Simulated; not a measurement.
# BeH2 (Ibam): H_i (6-fold void), q = −1

Wanted: the geometry of H_i (6-fold void) at charge −1 in BeH2 (Ibam), and the states that it brings. We take a cell of 72 host atoms with 1 H put in.

Method: plane-wave PAW DFT, PBEsol; relaxation and single points of a defect supercell at fixed charge in a uniform background.

## Step 1: Starting point

The cell holds 73 atoms: 24 Be and 49 H. Its edges and angles: a = 11.555 Å, b = 8.530 Å, c = 9.625 Å, α = 78.8°, β = 46.4°, γ = 54.8°. It derives from BeH2 (space group Ibam). Nearest the centre at fractional (0.784, 0.507, 0.441): H73 at 0.00 Å, H71 at 1.77 Å, H64 at 1.78 Å, H44 at 1.82 Å, H36 at 1.84 Å, Be24 at 1.85 Å, H56 at 2.13 Å, H27 at 2.25 Å. The cell carries charge −1.

Known beforehand: the electronic dielectric constant, (3.63, 3.74, 3.59), and the static one, (4.37, 5.16, 5.26), from a response run on this crystal (DFPT, PBEsol) at that run's own cell.

The cell's shortest repeat is 8.0 Å.

## Step 2: Relaxing the atoms, PBEsol

Each atom starts 0.05 Å or so off its site in a random direction. Forces are taken at one point at (¼, ¼, ¼). The cell holds 1 electron more than the neutral one, with a uniform background that keeps it neutral on the whole.

qm1.relax/input.yaml

```yaml
crystal:
  lattice:
    - [0.0, 8.75735955, 7.53777216]
    - [3.99332615, 0.0, 7.53777216]
    - [3.99332615, 8.75735955, 0.0]
  atoms:
    - { symbol: Be, position: [0.125, 0.625, 0.375] }
    - { symbol: Be, position: [0.375, 0.875, 0.625] }
    - { symbol: Be, position: [0.625, 0.125, 0.875] }
    - { symbol: Be, position: [0.875, 0.375, 0.125] }
    - { symbol: Be, position: [0.125, 0.625, 0.875] }
    - { symbol: Be, position: [0.375, 0.875, 0.125] }
    - { symbol: Be, position: [0.625, 0.125, 0.375] }
    - { symbol: Be, position: [0.875, 0.375, 0.625] }
    - { symbol: Be, position: [0.02468412, 0.47531588, 0.64340939] }
    - { symbol: Be, position: [0.27468412, 0.72531588, 0.89340939] }
    - { symbol: Be, position: [0.52468412, 0.97531588, 0.14340939] }
    - { symbol: Be, position: [0.77468412, 0.22531588, 0.39340939] }
    - { symbol: Be, position: [0.14340939, 0.35659061, 0.02468412] }
    - { symbol: Be, position: [0.39340939, 0.60659061, 0.27468412] }
    - { symbol: Be, position: [0.64340939, 0.85659061, 0.52468412] }
    - { symbol: Be, position: [0.89340939, 0.10659061, 0.77468412] }
    - { symbol: Be, position: [0.10659061, 0.89340939, 0.22531588] }
    - { symbol: Be, position: [0.35659061, 0.14340939, 0.47531588] }
    - { symbol: Be, position: [0.60659061, 0.39340939, 0.72531588] }
    - { symbol: Be, position: [0.85659061, 0.64340939, 0.97531588] }
    - { symbol: Be, position: [0.22531588, 0.77468412, 0.60659061] }
    - { symbol: Be, position: [0.47531588, 0.02468412, 0.85659061] }
    - { symbol: Be, position: [0.72531588, 0.27468412, 0.10659061] }
    - { symbol: Be, position: [0.97531588, 0.52468412, 0.35659061] }
    - { symbol: H, position: [0.16190418, 0.99209117, 0.24854513] }
    - { symbol: H, position: [0.41190418, 0.24209117, 0.49854513] }
    - { symbol: H, position: [0.66190418, 0.49209117, 0.74854513] }
    - { symbol: H, position: [0.91190418, 0.74209117, 0.99854513] }
    - { symbol: H, position: [0.00790883, 0.83809582, 0.40254049] }
    - { symbol: H, position: [0.25790883, 0.08809582, 0.65254049] }
    - { symbol: H, position: [0.50790883, 0.33809582, 0.90254049] }
    - { symbol: H, position: [0.75790883, 0.58809582, 0.15254049] }
    - { symbol: H, position: [0.24854513, 0.59745951, 0.66190418] }
    - { symbol: H, position: [0.49854513, 0.84745951, 0.91190418] }
    - { symbol: H, position: [0.74854513, 0.09745951, 0.16190418] }
    - { symbol: H, position: [0.99854513, 0.34745951, 0.41190418] }
    - { symbol: H, position: [0.09745951, 0.74854513, 0.99209117] }
    - { symbol: H, position: [0.34745951, 0.99854513, 0.24209117] }
    - { symbol: H, position: [0.59745951, 0.24854513, 0.49209117] }
    - { symbol: H, position: [0.84745951, 0.49854513, 0.74209117] }
    - { symbol: H, position: [0.21958051, 0.78041949, 0.46069034] }
    - { symbol: H, position: [0.46958051, 0.03041949, 0.71069034] }
    - { symbol: H, position: [0.71958051, 0.28041949, 0.96069034] }
    - { symbol: H, position: [0.96958051, 0.53041949, 0.21069034] }
    - { symbol: H, position: [0.21069034, 0.28930966, 0.46958051] }
    - { symbol: H, position: [0.46069034, 0.53930966, 0.71958051] }
    - { symbol: H, position: [0.71069034, 0.78930966, 0.96958051] }
    - { symbol: H, position: [0.96069034, 0.03930966, 0.21958051] }
    - { symbol: H, position: [0.03041949, 0.46958051, 0.78930966] }
    - { symbol: H, position: [0.28041949, 0.71958051, 0.03930966] }
    - { symbol: H, position: [0.53041949, 0.96958051, 0.28930966] }
    - { symbol: H, position: [0.78041949, 0.21958051, 0.53930966] }
    - { symbol: H, position: [0.03930966, 0.96069034, 0.78041949] }
    - { symbol: H, position: [0.28930966, 0.21069034, 0.03041949] }
    - { symbol: H, position: [0.53930966, 0.46069034, 0.28041949] }
    - { symbol: H, position: [0.78930966, 0.71069034, 0.53041949] }
    - { symbol: H, position: [0.15254049, 0.50145487, 0.25790883] }
    - { symbol: H, position: [0.40254049, 0.75145487, 0.50790883] }
    - { symbol: H, position: [0.65254049, 0.00145487, 0.75790883] }
    - { symbol: H, position: [0.90254049, 0.25145487, 0.00790883] }
    - { symbol: H, position: [0.00145487, 0.65254049, 0.58809582] }
    - { symbol: H, position: [0.25145487, 0.90254049, 0.83809582] }
    - { symbol: H, position: [0.50145487, 0.15254049, 0.08809582] }
    - { symbol: H, position: [0.75145487, 0.40254049, 0.33809582] }
    - { symbol: H, position: [0.24209117, 0.41190418, 0.84745951] }
    - { symbol: H, position: [0.49209117, 0.66190418, 0.09745951] }
    - { symbol: H, position: [0.74209117, 0.91190418, 0.34745951] }
    - { symbol: H, position: [0.99209117, 0.16190418, 0.59745951] }
    - { symbol: H, position: [0.08809582, 0.25790883, 0.00145487] }
    - { symbol: H, position: [0.33809582, 0.50790883, 0.25145487] }
    - { symbol: H, position: [0.58809582, 0.75790883, 0.50145487] }
    - { symbol: H, position: [0.83809582, 0.00790883, 0.75145487] }
    - { symbol: H, position: [0.784311, 0.507423, 0.440851] }
  host:
    repeats: [1, 1, 1]
    atoms:
      - { symbol: Be, position: [0.125, 0.625, 0.375] }
      - { symbol: Be, position: [0.375, 0.875, 0.625] }
      # ... 70 more atoms of the perfect host
total_charge: -1
basis:
  ecutwfc: 420
  xc_grid: 2
hamiltonian:
  xc: pbesol
kpoints:
  mp_grid: { grid: [1, 1, 1], shift: [0.25, 0.25, 0.25] }
scf:
  occupations: { method: fixed }
  max_iter: 80
output:
  forces: true
  charged_corrections:
    epsilon: [3.63, 3.74, 3.59]
    static_epsilon: [4.37, 5.16, 5.26]
    defect_position: [0.784311, 0.507423, 0.440851]
relax:
  f_tol: 0.02
  max_steps: 80
  random_displacement: { amplitude: 0.05, seed: 2369 }
checkpoint:
  write: "../qm1.relax.run"
  compress: false
  write_wavefunctions: true
  write_every: 100000
```

Launch:

```sh
$ dft run input.yaml --threads 4 --pin off --max-ram 7536MiB --backend cpu --events-out ev --progress --plain --runs-dir out
```

Numbers of over 12 decimals in the logs are rounded to 6 here.

Output:

```text
[... repeated set-up lines and file paths are left out, and long positions are rounded to six places ...]
Engine: dft, aarch64-unknown-linux-gnu
Pseudopotentials: kind: paw
Pseudopotential: Be, paw, valence charge 2, recommended cutoff 420 eV (normal), Be.paw
Pseudopotential: H, paw, valence charge 1, recommended cutoff 420 eV (normal), H.paw
Functional definition: PBEsol
  exchange = pbesol_x
  correlation = pbesol_c
Crystal: 73 atoms, lattice volume = 527.207 Å³
Basis set: ecut = 420 eV, 10305 PW (Γ), exchange–correlation on 160×120×144 points (8 copies of the dense FFT grid, shifted against one another)
Bands: 122, of which v1, the nominal top of the filled ones, is band 49 counted from 1 (48 counted from 0)
Symmetry: 1 space group operations
k-points: 1
Non-local potential: Be, projectors of the file, l = 0: 2, l = 1: 2, l = 2: 1
Non-local potential: H, projectors of the file, l = 0: 2, l = 1: 1
PAW form: soft (Blöchl's): semilocal exchange-correlation on the pseudo side does not see the compensation charge
PAW frozen core: Be, regenerated for the run's functional, and the local potential with it (the file was generated under x = pbe(κ = 0.804, μ = 0.219515), c = pbe(β = 0.066725))
PAW one-centre angular grid: Be, 110 points (default); XC on 64 Gauss nodes
PAW one-centre angular grid: H, 110 points (default); XC on 64 Gauss nodes
Initial density: superposition of atomic densities (neutral atoms scaled as one to the charged cell's electrons: chi_scale 0, normalization atom), corrected by the library's trained network
Initial wavefunctions: pseudopotential atomic-orbital guess
Functional: x = pbesol(κ = 0.804, μ = 0.123457), c = pbesol(β = 0.046)
SCF iter   1: F=—  HF=-2932.906102 eV  |F-HF|=—  |Δ(HF+E_count)|=         —  Δρ=2.12e-2  dr2=4.24e0  ethr=1.77e-3  ⟨swp⟩=6.0  Hψ=486  notcnv=0  defer=69
preconditioner: auto → Resta (q_TF=auto, 2.061 Å⁻¹)  ε∞=2.7  [insulator: Δε(μ)=3.075 eV  Ē_g=12.224 eV  n_scr=78 (ndim 8)  ℏωp=16.0 eV  f_vac=0.000  ε∞_Penn≈2.7]
SCF iter   2: F=—  HF=-2931.659247 eV  |F-HF|=—  |Δ(HF+E_count)|=    1.25e0  Δρ=7.27e-3  dr2=3.92e-1  ethr=1.77e-3  ⟨swp⟩=2.0  Hψ=135  notcnv=0  defer=69
SCF iter   3: F=—  HF=-2931.557071 eV  |F-HF|=—  |Δ(HF+E_count)|=   1.02e-1  Δρ=2.58e-3  dr2=3.09e-2  ethr=4.00e-4  ⟨swp⟩=2.0  Hψ=133  notcnv=0  defer=71
SCF iter   4: F=—  HF=-2931.557609 eV  |F-HF|=—  |Δ(HF+E_count)|=   5.37e-4  Δρ=6.22e-4  dr2=4.74e-3  ethr=3.15e-5  ⟨swp⟩=2.0  Hψ=79  notcnv=0  defer=71
SCF iter   5: F=—  HF=-2931.556821 eV  |F-HF|=—  |Δ(HF+E_count)|=   7.88e-4  Δρ=1.17e-4  dr2=5.92e-5  ethr=4.83e-6  ⟨swp⟩=2.0  Hψ=125  notcnv=0  defer=71
SCF iter   6: F=-2931.556884 eV  HF=-2931.556882 eV  |F-HF|=1.44e-6  |Δ(HF+E_count)|=   6.12e-5  Δρ=2.08e-5  dr2=3.05e-6  ethr=1.02e-8  ⟨swp⟩=6.0  Hψ=275  notcnv=0
SCF 1 converged in 6 iterations: F = -2931.556884 eV  dr2 = 3.05e-6
  greatest PAW one-centre occupation: 0.392 electrons in one spin orbital (limit 2), on the Be atom at site 11 (counted from 0), in its partial waves of l = 0
relax step   1: F+E_penalty+E_count = -2931.55688361 eV  Δ(F+E_penalty+E_count) = +0.000e0 eV  max|allowed force component| = 1.454e0 eV/Å  Δτ_max = 0.0000 Å  (6 SCF iters, dr2 threshold 1.00e-5 eV, accepted)
[... the SCF cycles and remarks between the steps are left out from here to the last step ...]
relax step   2: F+E_penalty+E_count = -2932.63914951 eV  Δ(F+E_penalty+E_count) = -1.082e0 eV  max|allowed force component| = 1.483e0 eV/Å  Δτ_max = 0.1965 Å  (4 SCF iters, dr2 threshold 1.00e-4 eV, accepted)
relax step   3: F+E_penalty+E_count = -2933.32184000 eV  Δ(F+E_penalty+E_count) = -6.827e-1 eV  max|allowed force component| = 1.044e0 eV/Å  Δτ_max = 0.1950 Å  (4 SCF iters, dr2 threshold 1.00e-4 eV, accepted)
relax step   4: F+E_penalty+E_count = -2933.54362661 eV  Δ(F+E_penalty+E_count) = -2.218e-1 eV  max|allowed force component| = 6.768e-1 eV/Å  Δτ_max = 0.2000 Å  (5 SCF iters, dr2 threshold 1.00e-4 eV, accepted)
relax step   5: F+E_penalty+E_count = -2933.67750434 eV  Δ(F+E_penalty+E_count) = -1.339e-1 eV  max|allowed force component| = 3.478e-1 eV/Å  Δτ_max = 0.1927 Å  (4 SCF iters, dr2 threshold 1.00e-4 eV, accepted)
relax step   6: F+E_penalty+E_count = -2933.80384043 eV  Δ(F+E_penalty+E_count) = -1.263e-1 eV  max|allowed force component| = 2.096e-1 eV/Å  Δτ_max = 0.2000 Å  (5 SCF iters, dr2 threshold 3.19e-5 eV, accepted)
relax step   7: F+E_penalty+E_count = -2933.83677887 eV  Δ(F+E_penalty+E_count) = -3.294e-2 eV  max|allowed force component| = 1.975e-1 eV/Å  Δτ_max = 0.0614 Å  (5 SCF iters, dr2 threshold 1.16e-5 eV, accepted)
relax step   8: F+E_penalty+E_count = -2933.86920346 eV  Δ(F+E_penalty+E_count) = -3.242e-2 eV  max|allowed force component| = 9.048e-2 eV/Å  Δτ_max = 0.2000 Å  (5 SCF iters, dr2 threshold 1.42e-5 eV, accepted)
relax step   9: F+E_penalty+E_count = -2933.87049131 eV  Δ(F+E_penalty+E_count) = -1.288e-3 eV  max|allowed force component| = 9.977e-2 eV/Å  Δτ_max = 0.0566 Å  (5 SCF iters, dr2 threshold 1.72e-6 eV, accepted)
relax step  10: F+E_penalty+E_count = -2933.87344494 eV  Δ(F+E_penalty+E_count) = -2.954e-3 eV  max|allowed force component| = 7.504e-2 eV/Å  Δτ_max = 0.1090 Å  (5 SCF iters, dr2 threshold 2.09e-6 eV, accepted)
relax step  11: F+E_penalty+E_count = -2933.87732903 eV  Δ(F+E_penalty+E_count) = -3.884e-3 eV  max|allowed force component| = 2.173e-2 eV/Å  Δτ_max = 0.0600 Å  (5 SCF iters, dr2 threshold 3.19e-6 eV, accepted)
SCF iter   1: F=—  HF=-2933.878597 eV  |F-HF|=—  |Δ(HF+E_count)|=         —  Δρ=9.11e-4  dr2=2.76e-3  ethr=3.00e-5  ⟨swp⟩=5.0  Hψ=220  notcnv=0  defer=71
SCF iter   2: F=—  HF=-2933.878067 eV  |F-HF|=—  |Δ(HF+E_count)|=   5.30e-4  Δρ=4.66e-4  dr2=7.07e-4  ethr=2.82e-6  ⟨swp⟩=1.0  Hψ=130  notcnv=0  defer=70
SCF iter   3: F=—  HF=-2933.877899 eV  |F-HF|=—  |Δ(HF+E_count)|=   1.68e-4  Δρ=1.76e-5  dr2=1.54e-6  ethr=7.22e-7  ⟨swp⟩=2.0  Hψ=107  notcnv=0  defer=64
SCF iter   4: F=—  HF=-2933.877901 eV  |F-HF|=—  |Δ(HF+E_count)|=   2.07e-6  Δρ=4.98e-6  dr2=1.22e-7  ethr=1.02e-10  ⟨swp⟩=4.0  Hψ=270  notcnv=0
SCF iter   5: F=-2933.877901 eV  HF=-2933.877901 eV  |F-HF|=1.96e-9  |Δ(HF+E_count)|=   8.08e-8  Δρ=6.46e-7  dr2=3.08e-9  ethr=1.02e-10  ⟨swp⟩=3.0  Hψ=224  notcnv=0
SCF 12 converged in 5 iterations: F = -2933.877901 eV  dr2 = 3.08e-9
relax step  12: F+E_penalty+E_count = -2933.87790109 eV  Δ(F+E_penalty+E_count) = -5.721e-4 eV  max|allowed force component| = 5.333e-3 eV/Å  Δτ_max = 0.0148 Å  (5 SCF iters, accepted)
NSCF: frozen V_eff on 1 k-points
the band table was solved once a step of the walk had ended and its energy, with any forces and stress, was formed, with the checks that follow a solve (799 applications of the Hamiltonian). They found nothing against the state; [...]
SCF converged after 5 iterations
Free energy (F): -2933.877901 eV
Harris-Foulkes:  -2933.877901 eV  (|F-HF|=1.96e-9)
Internal energy: -2933.877901 eV  (E = F + TS)
E sigma→0 (E₀):  -2933.877901 eV
Fermi energy:    0.565982 eV
--- Per-component energies (eV) ---
  E_band       = -333.509206
  E_kinetic    = 1163.279443
  E_local      = -1031.980688  (includes V_loc(G=0)·N_el)
  E_nonlocal   = 188.050469
  E_hartree    = 236.168120
  E_xc         = -901.203567
  E_vxc        = -1059.691544  (∫ρ·V_xc dr)
  E_paw        = -1399.350262  (= ΣΔE_a)
  E_vpaw       = -65.440062  (= ΣTr[D̂ρ^β])
  E_aug_tail   = -0.063158  (compensation charges beyond the density's cutoff)
  E_ewald      = -1189.007009
  E_core_change = 0.228752  (= ΣΔE_core)
  E_smearing   = -0.000000  (= −TS)
  E_closure    = 0.000000  (closes the sum)
  E_deformation_potential = -9.147940  (in the stress; not in F)
  Σ components = -2933.877901   (vs F -2933.877901, Δ=0.00e0)
--- Forces (eV/Å), atoms counted from 1 ---
  atom   1  Be    -0.00104092    -0.00243988    -0.00208138
  atom   2  Be     0.00023565    -0.00080898    -0.00238874
  [... 5 atoms left out ...]
  atom   8  Be     0.00218175     0.00452258    -0.00012667
  [... 6 atoms left out ...]
  atom  15  Be    -0.00078900     0.00149650    -0.00256831
  [... 8 atoms left out ...]
  atom  24  Be     0.00190099     0.00264667     0.00387492
  [... 2 atoms left out ...]
  atom  27  H     -0.00111531     0.00018542    -0.00121886
  [... 8 atoms left out ...]
  atom  36  H     -0.00025599     0.00038442    -0.00007074
  [... 7 atoms left out ...]
  atom  44  H      0.00230955    -0.00396956     0.00172184
  [... 11 atoms left out ...]
  atom  56  H     -0.00154850    -0.00195255    -0.00017018
  [... 7 atoms left out ...]
  atom  64  H     -0.00139182     0.00124606    -0.00146011
  [... 6 atoms left out ...]
  atom  71  H      0.00007213     0.00150776     0.00294184
  [... 1 atom left out ...]
  atom  73  H      0.00219619     0.00053610     0.00047594
  max |Σ_I F_I| component: 6.25e-6 eV/Å
--- Charged-cell corrections in eV (Makov–Payne, q = -1.000 e, ε = [4.370, 5.160, 5.260]) ---
  F (periodic)     = -2933.877901  (uncorrected; the corrections below are reported, never added to it)
  E_corr1          = +0.519439  (monopole, q²α_M/2ε̄L, of the cell on which ε is isotropic)
  F Makov-Payne    = -2933.358462  (F + E_corr1; no measured alignment; for a localised charge, not one spread in a band: unchecked)
  no potential alignment in this run, which stands beside a crystal: run the host's input off dft write-host-input, and read the two finished runs by dft place-levels (neither reads a slab, a wire or a sheet, whose cell leaves a vacuum)
--- Band table (eV) ---
  k-point 0: bands = ["-8.0630", "-6.9543", "-6.8218", "-6.6819", [... 114 left out ...] "12.5811", "12.6551", "12.7211", "12.8467"]
--- Relaxed structure (12 steps of the walk, 12 accepted, 0 SCFs on fresh bases) ---
  F+E_penalty+E_count = -2933.87790109 eV   max|allowed force component| = 5.333e-3 eV/Å
  atoms:
    - { symbol: Be, position: [0.131386, 0.618366, 0.357183] }
    - { symbol: Be, position: [0.360227, 0.890685, 0.627568] }
    [... 5 atoms left out ...]
    - { symbol: Be, position: [0.889012, 0.362147, 0.643121] }
    [... 6 atoms left out ...]
    - { symbol: Be, position: [0.629596, 0.866186, 0.535505] }
    [... 8 atoms left out ...]
    - { symbol: Be, position: [0.890623, 0.514926, 0.415998] }
    [... 2 atoms left out ...]
    - { symbol: H, position: [0.678486, 0.461762, 0.778776] }
    [... 8 atoms left out ...]
    - { symbol: H, position: [1.019253, 0.346069, 0.433985] }
    [... 7 atoms left out ...]
    - { symbol: H, position: [0.954963, 0.517655, 0.222341] }
    [... 11 atoms left out ...]
    - { symbol: H, position: [0.778359, 0.717116, 0.536120] }
    [... 7 atoms left out ...]
    - { symbol: H, position: [0.745815, 0.394105, 0.318438] }
    [... 6 atoms left out ...]
    - { symbol: H, position: [0.570849, 0.790588, 0.492202] }
    [... 1 atom left out ...]
    - { symbol: H, position: [0.734172, 0.505009, 0.505020] }
```

Run time: 30 s. Hardware: 4 threads of Arm Neoverse V1, shared host; peak memory 0.75 GiB.

Step by step:

```csv
step,energy less that of the first step (eV),largest force component (eV/Å)
1,0.0000,1.4538
2,-1.0823,1.4830
3,-1.7650,1.0436
4,-1.9867,0.6768
5,-2.1206,0.3478
6,-2.2470,0.2096
7,-2.2799,0.1975
8,-2.3123,0.0905
9,-2.3136,0.0998
10,-2.3166,0.0750
11,-2.3204,0.0217
12,-2.3210,0.0053
```

The atoms that moved most (Å, from the sites as typed, ahead of the random displacement, the mean shift of all atoms taken out):

```csv
atom,dx,dy,dz,length
Be24,0.195,-0.224,-0.713,0.773
Be19,-0.134,-0.126,0.505,0.537
H73,0.243,0.120,-0.397,0.481
H27,-0.004,0.407,-0.105,0.420
H36,0.079,0.372,0.144,0.407
H40,0.001,0.290,-0.002,0.290
Be8,0.018,0.279,0.008,0.279
H71,0.090,-0.235,0.115,0.277
```

The largest force component ends at 0.0053 eV/Å, within the tolerance of 0.02 eV/Å. The energy fell by 2.32 eV, counted from the randomly displaced start.

Neighbours of H73 at the end:

```csv
atom,distance (Å)
Be24,1.422
Be19,1.500
H46,2.043
H64,2.078
H71,2.101
H44,2.134
H52,2.200
H27,2.247
H56,2.261
H36,2.294
```

(Continued in part 2 of 2.)

[Logs are printed without paths, hosts, clocks, repeated set-up lines and the standing remarks that a program may print on its own settings, such as how far it seeks lower states.]

[Hosts, paths, dates, database ids (printed as entryN), source tags and the programs' standing remarks are cut or masked in the printed files.]

[A defect's name tells the site on which it was built; relaxed atoms can leave that site.]

[For some hosts the program warned that the k-mesh of the response run may be too coarse for force constants and the static dielectric constant; such warnings are not shown here.]
